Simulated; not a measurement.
# Optical response of a layer of FeH2S2 (model structure)

Aim: how much light one layer of FeH2S2 (model structure) absorbs, and at which energies. The cell was made here by substitution or stacking, whether or not such a phase is known.

Calculated with an electronic-structure code; DFT, PBE+U, plane-wave PAW, default files, scalar-relativistic, independent-particle optical response without local fields.

This is a report of a sequence of runs, with most program output left out.

## (1) The structure

The cell holds 5 atoms: 1 Fe, 2 S and 2 H. Cell: a = 4.023 Å, b = 4.023 Å, c = 33.407 Å, α = 90.0°, β = 90.0°, γ = 59.8°. All O replaced by S in a single layer of FeH2O2. Vacuum lies along c. The height across the vacuum is the one that the program set for its solve, not the one typed.

## (2) Relaxation

Spectra hang on bond lengths, so the cell is first brought to its minimum.

This step: DFT, PBE+U, plane-wave PAW, default files, scalar-relativistic, relaxation.

Contents of input.yaml:

```yaml
crystal:
  lattice:
    - [4.02345967, 0.0, 0.0]
    - [2.02247125, 3.47819461, 0.0]
    - [0.0, 0.0, 19.952505]
  atoms:
    - { symbol: Fe, position: [0.31805326, 0.33294726, 0.5], spin: 3.0 }
    - { symbol: S, position: [0.0, 0.0, 0.56324815] }
    - { symbol: S, position: [0.65100051, 0.65100051, 0.43675185] }
    - { symbol: H, position: [0.08579636, 0.91255936, 0.62037655] }
    - { symbol: H, position: [0.73844115, 0.56520415, 0.37962345] }
  periodic: [true, true, false]
magnetization:
  spin_polarized: true
kpoints:
  mp_grid: { grid: [8, 8, 1] }
scf:
  occupations: { method: fermi_dirac, width: 0.05 }
hamiltonian:
  xc: pbe
  pseudopotentials: { kind: paw }
  hubbard: [{ species: Fe, l: d, u_eff: 5.3 }]
output:
  forces: true
  stress: true
relax:
  f_tol: 0.02
  max_steps: 50
  cell: {}
```

The run is started by

```console
$ dft run input.yaml --threads 4 --pin off --max-ram 8192MiB --backend cpu --events-out ev --progress --plain --runs-dir out
```

Wall time 4.3 min (4 threads of Intel Xeon Platinum 8375C at 2.90GHz (Ice Lake), shared host); peak memory 1.8 GiB.

With the open boundary the program solves in a cell lengthened to 33.4 Å along the normal; volumes below are of that cell.

The steps of the relaxation:

```csv
step,energy less that of the first step (eV),largest force component (eV/Å),volume (Å³)
1,0.0000,6.1768,467.51
2,-0.8850,0.9958,463.89
3,-0.7262,2.0223,461.46
4,-0.9298,0.3679,458.74
5,-0.9427,0.1794,454.78
6,-0.9475,0.1255,452.95
7,-0.9510,0.1156,451.63
8,-0.9589,0.0343,452.08
9,-0.9606,0.0560,450.42
10,-0.9621,0.0324,448.76
11,-0.9629,0.0149,449.71
12,-0.9628,0.0229,450.14
13,-0.9631,0.0011,449.89
14*,-0.9616,0.0009,449.89
14*,-0.9616,0.0009,449.89
```

Relaxation steps marked * repeat the geometry before them on a plane-wave basis chosen anew for their cell, so energy and pressure can jump there. Relaxation steps 3, 12 were tried and not accepted.

```
cell as run  before  after  change
      a (Å)   4.023  3.875  -3.7 %
      b (Å)   4.023  3.875  -3.7 %
      γ (°)   59.82  63.72  +6.5 %
```

The atoms that moved most (Å, along periodic axes as changes of fractional coordinates times the final cell, across vacuum about the mean position):

| atom | dx | dy | dz | length |
| --- | --- | --- | --- | --- |
| H4 | 0.013 | 0.260 | 0.146 | 0.299 |
| H5 | -0.232 | 0.120 | -0.146 | 0.299 |
| S2 | -0.017 | -0.167 | -0.046 | 0.174 |
| S3 | 0.152 | -0.069 | 0.046 | 0.174 |
| Fe1 | 0.083 | -0.145 | 0.000 | 0.167 |

The relaxed structure:

```xyz
5
Lattice="3.8731 -0.1319 0.0000 1.8329 3.4146 0.0000 0.0000 0.0000 33.4073" Properties=species:S:1:pos:R:3
Fe    1.9253    0.9504    9.9763
S    -0.0169   -0.1665   11.1919
S     3.8671    2.0679    8.7606
H     2.0180    3.3651   12.5243
H     3.6643    1.9522    7.4282
```

The relaxation ends with a largest force component of 9.2e-4 eV/Å.

## (3) Ground state and bands

The self-consistent density comes first; it also tells whether there is a gap, which decides the occupations and the need for a Drude term.

This step: DFT, PBE+U, plane-wave PAW, default files, scalar-relativistic, ground state.

The cell differs from the one that the last finished run ended in (c 33.407 → 20.100 Å).

Contents of input.yaml:

```yaml
crystal:
  lattice:
    - [3.873142168, -0.1319008188, 0.0]
    - [1.8328857674, 3.4145508993, 0.0]
    - [0.0, 0.0, 20.1]
  atoms:
    - { symbol: Fe, position: [0.3588043427, 0.2921961693, 0.5], spin: 3.0 }
    - { symbol: S, position: [0.0183689755, -0.0480566799, 0.5604805837] }
    - { symbol: S, position: [0.6990571919, 0.6326315365, 0.4395194163] }
    - { symbol: H, position: [0.0536557729, 0.987595515, 0.6267688355] }
    - { symbol: H, position: [0.663404997, 0.5973447391, 0.3732311645] }
magnetization:
  spin_polarized: true
kpoints:
  mp_grid: { grid: [8, 8, 1] }
  band_path:
    path:
      - [0.0, 0.0, 0.0]
      - [0.34657402, -0.34657402, 0.0]
      - [0.65342598, 0.34657402, 0.0]
      - [0.5, 0.5, 0.0]
      - [0.0, 0.0, 0.0]
    npoints: 15
scf:
  occupations: { method: fermi_dirac, width: 0.05 }
  n_extra_bands: 11
hamiltonian:
  xc: pbe
  pseudopotentials: { kind: paw }
  hubbard: [{ species: Fe, l: d, u_eff: 5.3 }]
output:
  forces: true
  stress: true
  populations: true
  write_bands: true
```

The job ended after 32 s (4 threads; peak memory 1.3 GiB; 2 min of CPU time).

This step gave:

| Property | Result |
| --- | --- |
| free energy | -6315.4583 eV |
| Fermi energy | -0.5813 eV |
| gap by band count | 2.439 eV |
| magnetization | 4.000 μB |
| absolute magnetization | 4.018 μB |
| site moments | 3.611, 0.01776, 0.01776, 0.003512, 0.003512 μB |
| electrons | 30 |
| symmetry operations | 2 |
| gap on the k-mesh | 2.439 eV |
| gap on the path | 2.461 eV |

There is a gap, 2.46 eV on the path, so no carriers' term is needed.

Both spins together. Electronic bands along the path, in eV, zero at the Fermi level; v1 is the highest filled band, c1 the lowest empty one:

```csv
point,v4,v3,v2,v1,c1,c2,c3,c4
Γ,-1.94,-1.79,-1.55,-1.47,1.49,1.54,1.79,1.90
0.53 of the way,-3.09,-2.45,-2.14,-1.86,1.54,1.76,1.85,2.77
X,-3.27,-3.05,-2.67,-2.50,1.50,1.84,2.13,2.93
0.47 of the way,-3.31,-3.15,-2.56,-1.25,1.21,1.78,2.19,2.86
A1,-3.27,-3.05,-2.67,-2.50,1.50,1.84,2.13,2.93
0.47 of the way,-3.38,-2.87,-2.79,-1.89,1.54,1.90,2.11,2.92
Y,-3.55,-3.54,-2.58,-1.38,1.55,1.96,1.96,2.53
0.53 of the way,-2.92,-2.66,-2.28,-1.37,1.33,1.92,1.92,2.52
Γ,-1.94,-1.79,-1.55,-1.47,1.49,1.54,1.79,1.90
```

## (4) Spectrum

With the density converged, the vertical transitions are summed over the zone.

This step: DFT, PBE+U, plane-wave PAW, default files, scalar-relativistic, independent-particle optical response without local fields.

input.yaml, the sections that differ from step 3:

```yaml
kpoints:
  mp_grid: { grid: [8, 8, 1] }
scf:
  occupations: { method: gaussian, width: 0.02 }
output:
  optics:
    e_range: [0, 20]
    de: 0.05
    sigma: 0.1
    nscf_kmesh: { grid: [12, 12, 1] }
    bands: { spectra_wanted_up_to: 20 }
# crystal, magnetization, hamiltonian: as in step 3
```

Wall time 1.9 min (4 threads); peak memory 2.8 GiB.

This step gave:

| Quantity | Value |
| --- | --- |
| magnetization | 4 μB |
| static polarisability along x | 1.825 Å |
| onset (0.5 % absorbance, or the direct gap if higher) | 3.335 eV |
| strongest absorbance peak | 6.886 eV |
| peak absorbance | 12.70 % |
| least direct gap on the mesh | 3.012 eV |
| bands summed | 104 |
| spectra valid up to | 26.70 eV |
| program's estimate of the k-sum error in Im epsilon | 0.07 % |
| electrons in the f-sum | 17.58 |

The absorbance of the free sheet has structure finer than the step of the table below, so its rows give means over 0.5 eV, whole bins alone (the curve runs from 0 to 20 eV). Peaks (eV: height): E ∥ x 4.40: 7.80, 6.90: 12.7, 8.20: 11.8; E ∥ y 4.85: 6.45, 6.90: 12.3, 7.45: 13.4, 10.20: 9.48.

Absorbance of the free sheet against photon energy; means over each step:

```
photon energy (eV)  E ∥ x (%)  E ∥ y (%)
               2.5          0          0
               3.0     0.0908      0.113
               3.5       1.86       2.06
               4.0       5.09       4.24
               4.5       6.54       5.44
               5.0       6.11       5.52
               5.5       5.73       5.89
               6.0       8.30       9.05
               6.5       10.8       11.5
               7.0       11.6       11.6
               7.5       10.4       11.5
               8.0       10.4       10.7
               8.5       9.92       10.2
               9.0       9.55       9.40
               9.5       9.37       8.37
              10.0       9.45       9.14
              10.5       8.87       9.08
              11.0       7.17       7.67
              11.5       6.25       7.32
              12.0       6.77       6.72
              12.5       6.60       6.59
              13.0       6.56       6.37
              13.5       7.16       6.93
              14.0       5.83       5.70
              14.5       4.98       4.79
              15.0       4.00       4.00
              15.5       3.73       3.84
              16.0       3.50       3.45
              16.5       3.28       3.39
              17.0       3.28       3.11
              17.5       2.91       2.82
              18.0       2.59       2.54
              18.5       2.23       2.14
              19.0       2.07       2.01
              19.5       1.78       1.73
```

The Im polarisability per area has structure finer than the step of the table below, so its rows give means over 0.5 eV, whole bins alone (the curve runs from 0 to 20 eV). Peaks (eV: height): E ∥ x 4.40: 3.03, 4.90: 2.43, 6.90: 3.32, 8.20: 2.57; E ∥ y 4.85: 2.24, 6.50: 3.25, 7.45: 3.27.

The Im polarisability per area by photon energy; means over each step:

```csv
photon energy (eV),E ∥ x (Å),E ∥ y (Å)
2.5,0,0
3.0,0.0454,0.0564
3.5,0.835,0.931
4.0,2.11,1.74
4.5,2.46,2.01
5.0,2.06,1.85
5.5,1.74,1.79
6.0,2.38,2.61
6.5,2.93,3.14
7.0,2.95,2.98
7.5,2.44,2.73
8.0,2.29,2.36
8.5,2.04,2.10
9.0,1.85,1.82
9.5,1.72,1.52
10.0,1.64,1.58
10.5,1.46,1.50
11.0,1.11,1.19
11.5,0.911,1.08
12.0,0.952,0.945
12.5,0.890,0.889
13.0,0.849,0.823
13.5,0.900,0.868
14.0,0.697,0.680
14.5,0.570,0.547
15.0,0.437,0.437
15.5,0.393,0.405
16.0,0.356,0.351
16.5,0.323,0.334
17.0,0.314,0.298
17.5,0.269,0.260
18.0,0.233,0.227
18.5,0.193,0.186
19.0,0.175,0.170
19.5,0.146,0.141
```

Table of Re polarisability per area by photon energy:

| photon energy (eV) | E ∥ x (Å) | E ∥ y (Å) |
| --- | --- | --- |
| 0 | 1.82 | 1.80 |
| 1 | 1.88 | 1.85 |
| 2 | 2.08 | 2.04 |
| 3 | 2.74 | 2.69 |
| 4 | 2.94 | 2.70 |
| 5 | 1.20 | 1.42 |
| 6 | 2.36 | 2.09 |
| 7 | 0.144 | 0.304 |
| 8 | 0.185 | -0.0478 |
| 9 | -0.558 | -0.648 |
| 10 | -0.574 | -0.441 |
| 11 | -0.909 | -0.891 |
| 12 | -0.578 | -0.668 |
| 13 | -0.616 | -0.637 |
| 14 | -0.740 | -0.718 |
| 15 | -0.692 | -0.674 |
| 16 | -0.552 | -0.545 |
| 17 | -0.536 | -0.567 |
| 18 | -0.498 | -0.495 |
| 19 | -0.435 | -0.424 |
| 20 | -0.368 | -0.359 |

## (5) Summary of results

```yaml
gap_on_the_path: 2.46 eV
static_polarisability_along_x: 1.82 Å
onset_0p5_absorbance_or_the_direct_gap_if_higher: 3.33 eV
strongest_absorbance_peak: 6.89 eV
peak_absorbance: 12.7 %
```

**Reading.** At this level (PBE+U, independent particles) the FeH2S2 sheet has a static in-plane polarisability of 1.82 Å and absorbs 0.0 % of green light at normal incidence (E ∥ x). In the base run the highest peak of the absorbance is 12.7 % of normally incident light, at 6.89 eV (E ∥ x, up to 20 eV). Excitons and phonon-assisted transitions are missing, and so are local fields. In the base run ε includes the program's bounded estimate of what the bands above those summed add. The magnetic state comes from one start and need not be the lowest. In the base run the cell is 20.1 Å high, and the in-plane polarisability is (ε − 1) times that height over 4π; a run in another cell uses its own height.

[Logs are printed without paths, hosts, clocks, repeated set-up lines and the standing remarks that a program may print on its own settings, such as how far it seeks lower states.]

[Hosts, paths, dates, database ids (printed as entryN), source tags and the programs' standing remarks are cut or masked in the printed files.]
